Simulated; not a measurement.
# Bilayer T-MnBr2: surface electronic structure, part 2 of 2

Aim: the bands that angle-resolved photoemission would see on bilayer T-MnBr2, and the vacuum level.

DFT, r2SCAN, plane-wave PAW, default files, scalar-relativistic.

So far, gap on the k-mesh (eV): step 2 (the crystal that the slab is cut from) 2.60.

## 4. Layer-resolved bands, DOS and potential

This is the main run. States are solved along the surface zone's path and weighed by where they lie along the normal, since photoemission sees the top layers.

File input.yaml:

```yaml
crystal:
  lattice:
    - [3.8390667655, 3.0e-10, 0.0]
    - [-1.919533383, 3.3247293456, 0.0]
    - [0.0, 0.0, 24.6119806511]
  atoms:
    - { symbol: Br, position: [0.0, 0.0, 0.6894251381] }
    - { symbol: Mn, position: [0.3333333333, 0.6666666667, 0.6277584835], spin: 4.0 }
    - { symbol: Br, position: [0.6666666667, 0.3333333333, 0.5662267429] }
    - { symbol: Br, position: [0.3333333333, 0.6666666667, 0.4337732571] }
    - { symbol: Mn, position: [0.6666666667, 0.3333333333, 0.3722415165], spin: 4.0 }
    - { symbol: Br, position: [0.0, 0.0, 0.3105748619] }
magnetization:
  spin_polarized: true
kpoints:
  mp_grid: { grid: [12, 12, 1] }
scf:
  occupations: { method: fermi_dirac, width: 0.02 }
  n_extra_bands: 10
hamiltonian:
  xc: r2scan
  pseudopotentials: { kind: paw }
output:
  forces: true
  write_potential: true
  volumetric_format: []
  efg: { contact_densities: true }
  dos:
    projected: true
    de: 0.05
    e_range: [-30, 12]
    method: { smearing: { sigma: 0.12, scheme: gaussian } }
  eigenstates:
    kpoints:
      - [0.33333333, 0.33333333, 0.0]
      - [0.31666667, 0.31666667, 0.0]
      - [0.3, 0.3, 0.0]
      - [0.28333333, 0.28333333, 0.0]
      - [0.26666667, 0.26666667, 0.0]
      - [0.25, 0.25, 0.0]
      # [... 40 more points ...]
      - [0.36666667, 0.26666667, 0.0]
      - [0.35, 0.3, 0.0]
    e_range: [-8.0, 6.0]
    unfold:
      supercell_matrix: [[1, 0, 0], [0, 1, 0], [0, 0, 1]]
      layers:
        axis: 3
        edges: [0.148052, 0.403007, 0.407567, 0.592433, 0.596992, 0.851947]
```

Command:

```bash
$ dft run input.yaml --threads 4 --pin off --max-ram 12288MiB --backend cpu --events-out ev --progress --plain --runs-dir out
```

The job ended after 36 s (4 threads of Intel Xeon Platinum 8488C (Sapphire Rapids), shared host; peak memory 1.7 GiB).

Numbers from this step:

```yaml
free_energy: -18986.8091 eV
fermi_energy: 0.3719 eV
site_moments: 0.09017, 4.513, 0.09078, 0.09078, 4.513, 0.09017 μB
share_of_occupied_states_in_no_projected_shell: 0.0069 of the occupied states in the window
```

A(k,E), total, spin up over k along the path and E. Zero: valence-band maximum.

Values in eV⁻¹, 12 rows by 16 columns, each cell a mean:
```
0.2 0.5 0.7 1.6 2.4 1.8 0.9 1.2 2.4 1.8 1.6 1.5 1.3 1.6 0.7 0.1
1.7 1.8 1.6 1.6 1.4 1.3 1.7 1.7 1.3 1.7 1.7 1.1 0.9 1.1 1.6 1.7
0.0 0.0 0.0 0.0 0.2 1.2 1.7 1.5 0.6 0.1 0.2 1.0 1.3 0.9 0.1 0.0
0.0 0.0 0.0 0.0 0.0 0.0 0.1 0.1 0.0 0.0 0.0 0.0 0.0 0.0 0.0 0.0
0.0 0.0 0.0 0.0 0.0 0.0 0.0 0.0 0.0 0.0 0.0 0.0 0.0 0.0 0.0 0.0
0.1 0.1 0.1 0.1 0.1 0.1 0.2 0.2 0.1 0.1 0.1 0.1 0.1 0.1 0.1 0.1
3.5 3.2 3.2 3.5 3.5 3.3 3.6 3.4 3.4 3.2 3.2 3.2 3.2 3.3 3.4 3.3
1.9 2.0 2.4 3.9 4.9 4.6 4.8 4.6 4.8 4.5 3.2 1.3 0.5 0.8 1.4 1.8
5.1 5.2 4.7 4.5 5.0 5.7 5.3 5.8 5.4 4.6 5.4 7.3 8.5 7.5 5.6 5.3
6.5 6.8 6.4 5.8 4.6 3.7 3.1 3.4 4.0 4.8 4.9 4.7 5.0 5.3 6.1 6.5
2.4 2.3 2.2 1.9 1.8 1.8 1.9 1.8 1.8 1.9 2.1 2.2 2.3 2.2 2.3 2.4
0.1 0.1 0.1 0.1 0.1 0.1 0.1 0.1 0.1 0.1 0.1 0.1 0.1 0.1 0.1 0.1
```
Columns: k along the path (Å⁻¹) from 0 to 2.58; rows upwards: E (eV) from -6.43 to 6.97.

A(k,E), total, spin dn over k along the path and E. Zero: valence-band maximum.

Ten even steps from '_' (0.0 eV⁻¹) to '@' (9.5 eV⁻¹), each cell a mean:
```
............::::::----......::==::--++----::::::::::..::::..
________________::....------::..::..__....::::::::....______
__________________..............____________......__________
____________________..........______________________________
====------::....__....--==--::......::==++++**++++++========
%%##****####%%%%%%**==--::--==++##%%@@%%**********########%%
----++******++**##%%@@@@%%@@%%%%##++--....________::--------
______________________________________::::------::..________
____________________________________________________________
____________________________________________________________
____________________________________________________________
____________________________________________________________
____________________________________________________________
______________..--==++##%%##**====::..______________________
::--------++++++++++++++**++++**++++********++==----::::::::
--==++****++++++++====--..::--====++====++**%%%%@@@@##**==--
----------------::______________::----......________::==----
@@**==========--..................::--++----------::----++@@
__..::::..______..................____..----------------::__
____________________________________________________________
____________________________________________________________
____________________________________________________________
```
Columns: k along the path (Å⁻¹) from 0 to 2.58; rows upwards: E (eV) from -6.43 to 6.97.

A(k,E), top over k along the path and E. Zero: valence-band maximum.

Ten even steps from '0' (0.0 eV⁻¹) to '9' (7.3 eV⁻¹), each cell a mean:
```
000111222110001112222111111100
000000001111111211011222110000
111111110012221000000000000111
000000000111001110011100011000
222221100012322100123344432222
444444454422122345554444444444
223333334455555543210000011222
000000000000000000011111100000
000000000000000000000000000000
000000000000000000000000000000
000000000000000000000000000000
000000011122322111111112211000
332222221100000111111100112222
000000113345554432100000000000
444445554444444445665543334444
445655444565456555566799986544
443233443100000122211100023344
545554333443334433454444444545
333332222111111122233222222233
000000000000000000000111111100
000000000000000000000000000000
000000000000000000000000000000
```
Columns: k along the path (Å⁻¹) from 0 to 2.58; rows upwards: E (eV) from -6.43 to 6.97.

A(k,E), middle over k along the path and E. Zero: valence-band maximum.

Ten even steps from '0' (0.0 eV⁻¹) to '9' (6.5 eV⁻¹), each cell a mean:
```
001111112110001211222111111100
000000001112121211111222110000
111111110012221000000001000011
000000000111011010011100010000
000000000011111000000111100000
000000011100100011100000000000
000000000011111100000000000000
000000000000000000000000000000
000000000000000000000000000000
000000000000000000000000000000
000000000000000000000000000000
000000001122222111111111110000
221111111100000111100000001111
000000113579997542100000000000
222334555554444555655432222222
224444333332223334345678875422
443322332000000022111000023444
655554322221112222443333333456
444432222111111122233333333344
000000000000000000000111111100
000000000000000000000000000000
000000000000000000000000000000
```
Columns: k along the path (Å⁻¹) from 0 to 2.58; rows upwards: E (eV) from -6.43 to 6.97.

Peaks of A(k,E) at the labelled points: for each region the eleven nearest the zero at most, each over 6 % of that point's highest, and the highest may be left out; weight and spread sum the levels within three half widths or 0.3 eV, so near peaks share levels. Peaks of the spectral function, the first 40 of 99 rows:

```tsv
point	weight on	E (eV)	A (1/eV)	weight near the peak	rms spread of levels (eV)
K	total	-3.71	10.56	8	0.2
K	total	-3.59	18.58	8	0.115
K	total	-3.43	21.51	8	0.115
K	total	-3.03	15.96	4	0.055
K	total	-2.93	15.81	4	0.055
K	total	-2.37	15.65	6	0.086
K	total	-2.19	23.44	10	0.151
K	total	-1.99	25.38	8	0.111
K	total	-0.53	16.73	4	0.052
K	total	3.27	14.94	6	0.08
K	total	3.43	26.18	6	0.08
K	top	-3.97	4.371	2.057	0.137
K	top	-3.59	7.062	2.834	0.107
K	top	-3.39	8.63	2.687	0.096
K	top	-3.03	4.591	1.14	0.055
K	top	-2.93	4.636	1.14	0.055
K	top	-2.37	7.037	2.194	0.087
K	top	-2.19	7.275	3.98	0.161
K	top	-1.99	11.09	3.035	0.113
K	top	-0.53	6.317	1.516	0.052
K	top	3.27	6.88	2.811	0.079
K	top	3.43	12.37	2.811	0.079
K	middle	-3.71	5.227	2.994	0.206
K	middle	-3.53	5.779	2.177	0.114
K	middle	-3.45	5.508	2.177	0.114
K	middle	-3.03	6.468	1.648	0.055
K	middle	-2.93	6.27	1.648	0.055
K	middle	-2.19	8.231	1.856	0.097
K	middle	-1.99	2.884	1.781	0.087
K	middle	-0.53	3.743	0.904	0.052
K	middle	3.27	0.915	0.301	0.084
K	middle	3.43	1.175	0.301	0.084
K	middle	3.93	1.01	0.313	0.064
Γ	total	-4.29	7.059	2	0.102
Γ	total	-3.77	26.4	5	0.045
Γ	total	-2.55	26.27	5	0.11
Γ	total	-2.11	32.68	8	0.065
Γ	total	-1.39	29.87	10	0.094
Γ	total	-1.27	24.71	10	0.094
Γ	total	-0.03	21.74	4	0.02
```

The DOS has structure finer than the step of the table below, so its rows give means over 1 eV, whole bins alone (the curve runs from -17.3 to 6.05 eV). Peaks (eV: height): total -14.8: 17.6, -3.8: 12.5, -2.4: 17.7, 3.5: 10.2; Br 4p -4.2: 6.98, -3.8: 7.58, -2.3: 9.63, -0.3: 4.45; Mn 3d -3.7: 5.04, -2.4: 8.10, 3.5: 9.70, 3.9: 7.83; Mn 4s -15.2: 0.615, -4.5: 0.611, 5.3: 1.75; Mn 4p* -2.4: 0.128, 2.9: 0.253, 3.9: 0.276, 5.3: 0.447.

* holds the states left over by the projection beside any projected weight of its own. DOS against E, zero at the valence-band maximum; means over each step; values in states/eV/cell:

```tsv
E (eV)	total	Br 4p	Mn 3d	Mn 4s	Mn 4p*	Br 4s
-16	0.0427	1.8e-4	1.0e-5	0.01000	4.4e-6	0.0325
-15	7.55	0.0380	0.0965	0.360	0.00304	7.04
-14	0.406	0.00106	0.00859	0.00228	1.3e-4	0.393
-13	0	0	0	0	0	0
-12	0	0	0	0	0	0
-11	0	0	0	0	0	0
-10	0	0	0	0	0	0
-9	0	0	0	0	0	0
-8	0	0	0	0	0	0
-7	0	0	0	0	0	0
-6	0	0	0	0	0	0
-5	1.42	0.978	0.191	0.215	0.00783	0.0272
-4	8.63	5.82	2.24	0.383	0.0826	0.114
-3	7.03	4.54	2.31	0.0527	0.0839	0.0362
-2	11.9	7.54	4.19	0.0607	0.102	0.0318
-1	2.20	1.57	0.602	0.00143	0.0180	0.0118
0	2.79	1.75	1.02	6.9e-4	0.0141	0.0131
1	0	0	0	0	0	0
2	0.0396	7.8e-4	0.0347	4.8e-4	0.00353	8.5e-5
3	4.49	0.109	4.16	0.0235	0.190	0.00483
4	5.59	0.534	4.77	0.0824	0.150	0.0542
5	1.78	0.381	0.00627	1.02	0.280	0.0939
```

Sums over each group's atoms; a table of it gives point samples, which can step over narrow peaks. Table of DOS of the group by E, zero at the valence-band maximum; 7 of 10 lines; values in states/eV:

```tsv
E (eV)	other layers: Br 4p	layer 1: Br 4p	layer 3: Br 4p	layer 2: Mn 3d	other layers: Mn 3d	layer 2: Mn 4s	other layers: Mn 4s
-16	0	0	0	0	0	1.7e-6	1.7e-6
-15	0.0235	0.0108	0.0127	0.0187	0.0187	0.267	0.267
-14	0	0	0	0	0	0	0
-13	0	0	0	0	0	0	0
-12	0	0	0	0	0	0	0
-11	0	0	0	0	0	0	0
-10	0	0	0	0	0	0	0
-9	0	0	0	0	0	0	0
-8	0	0	0	0	0	0	0
-7	0	0	0	0	0	0	0
-6	0	0	0	0	0	0	0
-5	0.362	0.167	0.195	0.0739	0.0739	0.0883	0.0883
-4	3.01	1.50	1.51	0.756	0.756	0.233	0.233
-3	1.88	0.989	0.887	0.721	0.721	0.0230	0.0230
-2	3.95	1.97	1.98	2.04	2.04	0.0244	0.0244
-1	0.0247	0.0140	0.0107	0.0145	0.0145	2.9e-5	2.9e-5
0	0.466	0.230	0.237	0.238	0.238	4.5e-5	4.5e-5
1	0	0	0	0	0	0	0
2	0	0	0	0	0	0	0
3	0.0516	0.0260	0.0257	2.17	2.17	0.0111	0.0111
4	0.547	0.272	0.275	3.61	3.61	0.0236	0.0236
5	0.177	0.0882	0.0885	0.00178	0.00178	0.487	0.487
```

Simulated valence spectra by photon energy, shown to 13 eV, since a deeper line would dwarf them at some energies; the 100 % can be that line's tail at the edge; this run's widths, added to any smearing of the DOS itself: Gaussian 0.3 eV, Lorentzian 0.05 eV. Table of intensity by binding energy, zero at the valence-band maximum; values in % of the maximum within 13 eV:

```tsv
binding energy (eV)	21.2 eV	40.8 eV	1486.7 eV	2984.3 eV	9251.7 eV
-1	0.262	0.217	0.267	0.277	0.289
0	15.4	13.0	15.4	15.8	15.9
1	5.71	4.09	5.76	6.04	6.22
2	85.4	71.5	85.6	87.8	88.5
3	42.9	32.3	43.2	45.0	46.1
4	62.9	37.3	66.0	71.5	77.6
5	8.25	4.08	9.08	10.1	11.5
6	0.274	0.186	0.297	0.323	0.368
7	0.128	0.0926	0.146	0.162	0.198
8	0.0774	0.0577	0.0975	0.112	0.152
9	0.0524	0.0403	0.0782	0.0949	0.147
10	0.0380	0.0305	0.0746	0.0969	0.171
11	0.0290	0.0251	0.0867	0.121	0.237
12	-	0.0234	0.129	0.191	0.406
```

Maxima picked by a test of local sharpness, so broad peaks and shoulders can be missing; peaks within 0.45 eV of a curve's cut are left out. Valence peaks, by row:

```tsv
photon energy (eV)	binding energy (eV)	height (% of the maximum within 13 eV)	main shell	its share (%)
21.2	3.73	71.52	Br 4p	83.16
21.2	2.28	100	Br 4p	79.63
21.2	0.33	40.84	Br 4p	82.08
40.8	14.73	9.694	Br 4s	68.75
40.8	3.68	63.42	Mn 3d	81.72
40.8	2.28	100	Mn 3d	84.19
40.8	0.38	37.37	Mn 3d	82.48
1487	14.73	164.9	Br 4s	98.86
1487	3.73	73.11	Br 4p	82.35
1487	2.28	100	Br 4p	80.56
1487	0.33	41.03	Br 4p	82.77
2984	14.73	258.9	Br 4s	99.27
2984	3.78	75.83	Br 4p	90
2984	2.28	100	Br 4p	90.87
2984	0.33	41.74	Br 4p	91.79
9252	14.73	592.1	Br 4s	99.56
9252	3.78	79.71	Br 4p	89.55
9252	2.28	100	Br 4p	95.03
9252	0.33	42.28	Br 4p	94.79
```

The planar mean, electrostatic potential oscillates, so the rows of the table below give means over windows of 1 Å about each position, cut where the curve ends. Its maxima inside the range that stand out by 2 % of the span (Å: eV): 8.5: -2.47, 9.8: -2.52, 12.3: 6.03, 14.8: -2.52, 16.1: -2.47. Its minima: 7.7: -7.90, 9.2: -6.47, 10.7: -7.92, 13.9: -7.92, 15.5: -6.47, 17.0: -7.90.

From the valence-band maximum. Planar mean, electrostatic potential against z; means over each step:

```tsv
z (Å)	planar mean, electrostatic potential (eV)
0	6.47
1	6.47
2	6.47
3	6.47
4	6.47
5	6.45
6	6.13
7	-0.156
8	-5.66
9	-5.24
10	-4.47
11	-4.05
12	5.40
13	3.07
14	-6.41
15	-4.43
16	-4.24
17	-6.21
18	3.97
19	6.37
20	6.46
21	6.47
22	6.47
23	6.47
24	6.47
```

The intensity has structure finer than the step of the table below, so its rows give means over 1 eV, whole bins alone (the curve runs from -17.3 to 1.45 eV). Peaks (eV: height): Br K-beta valence -2.6: 100.0; Br K-beta valence, E along x -2.7: 99.3; Br K-beta valence, E along y -2.7: 99.3; Br K-beta valence, E along z -2.4: 103; Br L3-N1 -14.8: 99.8.

Shapes are the site's partial DOS without matrix elements, which overweights lines from ligand s bands. Table of intensity by emission energy less the core level's binding energy, zero at the valence-band maximum; means over each step; values in % of the unpolarised maximum:

```tsv
emission energy less the core level's binding energy (eV)	Br K-beta valence	Br K-beta valence, E along x	Br K-beta valence, E along y	Br K-beta valence, E along z	Br L3-N1	Mn L-alpha
-16	1.56	1.51	1.51	1.65	24.4	0.156
-15	1.89	1.81	1.81	2.04	82.4	1.57
-14	2.13	2.08	2.08	2.23	44.4	0.630
-13	2.44	2.43	2.43	2.47	10.7	0.155
-12	2.94	2.95	2.95	2.93	4.37	0.151
-11	3.69	3.72	3.72	3.64	2.37	0.178
-10	4.80	4.85	4.85	4.71	1.49	0.227
-9	6.53	6.62	6.62	6.37	1.04	0.306
-8	9.44	9.59	9.59	9.13	0.788	0.442
-7	14.9	15.2	15.2	14.2	0.657	0.712
-6	26.4	27.1	27.1	24.9	0.680	1.45
-5	50.4	51.8	51.8	47.6	1.26	7.64
-4	80.5	82.2	82.2	77.3	2.00	41.9
-3	96.8	97.2	97.2	96.1	1.36	56.8
-2	93.8	91.5	91.5	98.4	0.912	72.9
-1	67.8	65.3	65.3	72.7	0.611	20.8
0	42.4	41.2	41.2	44.7	0.461	19.6
```

Shapes are the site's partial DOS without matrix elements, which overweights lines from ligand s bands. Emission peaks, by row:

```tsv
line	energy (eV)	height (%)
Br K-beta valence	-2.53	100
Br K-beta valence, E along x	-2.63	99.27
Br K-beta valence, E along y	-2.63	99.27
Br K-beta valence, E along z	-2.33	102.5
Br L3-N1	-14.78	100
Mn L-alpha	-3.63	63.01
Mn L-alpha	-2.28	100
Mn L-alpha	-0.38	36.2
```

The broadened DOS, unweighted empty DOS by E, zero at the valence-band maximum; read off at these points:

E (eV), broadened DOS, unweighted empty DOS (states/eV/cell) and a bar:
```
    -0.95       0.00 
    -0.65       0.00 
    -0.35       0.00 
    -0.05       0.00 
     0.05       0.00 
     0.25       0.00 
     0.55       0.00 
     0.85       0.00 
     1.15       0.00 
     1.45       0.00 
     1.75       0.00 
     2.05       0.03 
     2.45       0.79 ###
     2.75       2.68 ###########
     3.05       4.68 ###################
     3.35       6.68 ############################
     3.55       7.28 ##############################
     3.65       7.22 ##############################
     3.95       6.78 ############################
     4.25       4.01 #################
     4.55       1.39 ######
     4.85       1.39 ######
     5.15       2.16 #########
     5.45       2.09 #########
```

Recipe: projected DOS times atomic cross section and asymmetry factor (unpolarised light, 54.7° from the beam), occupied states only, Fermi edge at 300 K, a Lorentzian width of 0.05 eV growing by 0 eV per eV of binding energy, and a resolution of 0.3 eV. Each atom is damped by exp[−depth/(λ cos θ)], θ = 0° from the normal, λ from the universal curve. Curves are cut 10 eV under the photon energy, above any shell that the free atom's threshold puts out of reach, or at the lower edge of the window: 11.2 eV at 21.2 eV, 17.3 eV at 40.8 eV, 17.3 eV at 1486.7 eV, 17.3 eV at 2984.3 eV and 17.3 eV at 9251.7 eV. A star in tables and legends marks shells that hold the states left over by the projection (0.7 % of the filled ones), a stand-in for orbitals that the files don't project on. Matrix elements of the solid and inelastic losses aren't modelled, nor non-dipole terms, which matter above 3 keV.

How the area divides among the shells (%):

```tsv
shell	21.2 eV	40.8 eV	1486.7 eV	2984.3 eV	9251.7 eV
Br 4s	0.0	2.2	29.9	39.3	59.3
Br 4p	85.2	20.9	59.8	56.3	38.7
Mn 3d	14.7	76.6	9.3	3.2	0.5
```

Cross sections used, in Mb an electron:

```tsv
shell	21.2 eV	40.8 eV	1486.7 eV	2984.3 eV	9251.7 eV
Br 4s	-	0.062	0.0013	3.3e-4	2.9e-5
Br 4p	3.2	0.20	8.7e-4	1.6e-4	6.5e-6
Mn 3d	1.2	1.7	2.8e-4	1.9e-5	1.6e-7
```

Regions along c: top from 14.7 to 21.0 Å, middle from 10.0 to 14.6 Å.

States with weight above 0.08 nearest the zero at K of the zone, within the window kept, -5.1 to 7.1 eV (levels that the program groups as degenerate share a row):

```tsv
E (eV)	weight, total	weight, top	weight, middle	spin
-2.37	2.00	0.94	0.07	up
-2.25	1.00	0.42	0.15	down
-2.18	1.00	0.40	0.20	down
-2.18	2.00	0.43	1.05	down
-2.00	1.00	0.46	0.09	up
-1.98	2.00	0.88	0.22	up
-1.97	1.00	0.46	0.08	up
-0.60	1.00	0.39	0.22	up
-0.52	2.00	0.75	0.44	up
-0.45	1.00	0.38	0.24	up
```

States with weight above 0.08 nearest the zero at Γ of the zone, within the window kept, -5.1 to 7.1 eV (levels that the program groups as degenerate share a row):

```tsv
E (eV)	weight, total	weight, top	weight, middle	spin
-2.06	1.00	0.46	0.07	up
-2.05	1.00	0.33	0.31	down
-1.52	1.00	0.27	0.43	up
-1.41	2.00	0.53	0.91	up
-1.40	1.00	0.28	0.40	down
-1.36	2.00	0.55	0.86	up
-1.27	2.00	0.57	0.82	down
-1.22	2.00	0.53	0.90	down
-0.04	2.00	0.71	0.56	up
0.00	2.00	0.69	0.61	up
```

The largest force component on a free atom is 0.023 eV/Å, so the atoms are at rest for these settings too.

## 5. Summary of results

* ionisation potential: 6.47 eV
* electron affinity (Kohn–Sham): 3.92 eV

The valence top of bilayer T-MnBr2 lies 6.47 eV below the vacuum and the lowest empty level 3.92 eV. At 21.2 eV the valence spectrum has its highest listed peaks within 10.8 eV at 0.3 eV (Br 4p), 2.3 eV (Br 4p) and 3.7 eV (Br 4p). At 1486.7 eV the valence spectrum has its highest listed peaks within 13 eV at 0.3 eV (Br 4p), 2.3 eV (Br 4p) and 3.7 eV (Br 4p), and the deeper Br 4s line at 14.7 eV is higher still. The shell named is the one with most of the intensity, cross sections included, not always the one with most states there. In the main run, from 1486.7 eV towards hard X-rays the Br 4s share grows by 29 points, as its cross section falls more slowly with photon energy than those of the shells it gains on. The state is magnetic, reached from one typed start. The structure comes from a computed Materials Project entry, not from a measurement. The metal moments are parallel here, while many such compounds order antiferromagnetically, which changes gaps and band edges. The affinity uses the Kohn–Sham gap, which is too small, so the true affinity is lower and the true ionisation potential usually higher.

[Logs are printed without paths, hosts, clocks, repeated set-up lines and the standing remarks that a program may print on its own settings, such as how far it seeks lower states.]

[Hosts, paths, dates, database ids (printed as entryN), source tags and the programs' standing remarks are cut or masked in the printed files.]

[Maps of the electrostatic potential energy from the program leave out the sawtooth potential of an applied field or a dipole correction, so their vacuum need not be flat; work functions include it.]
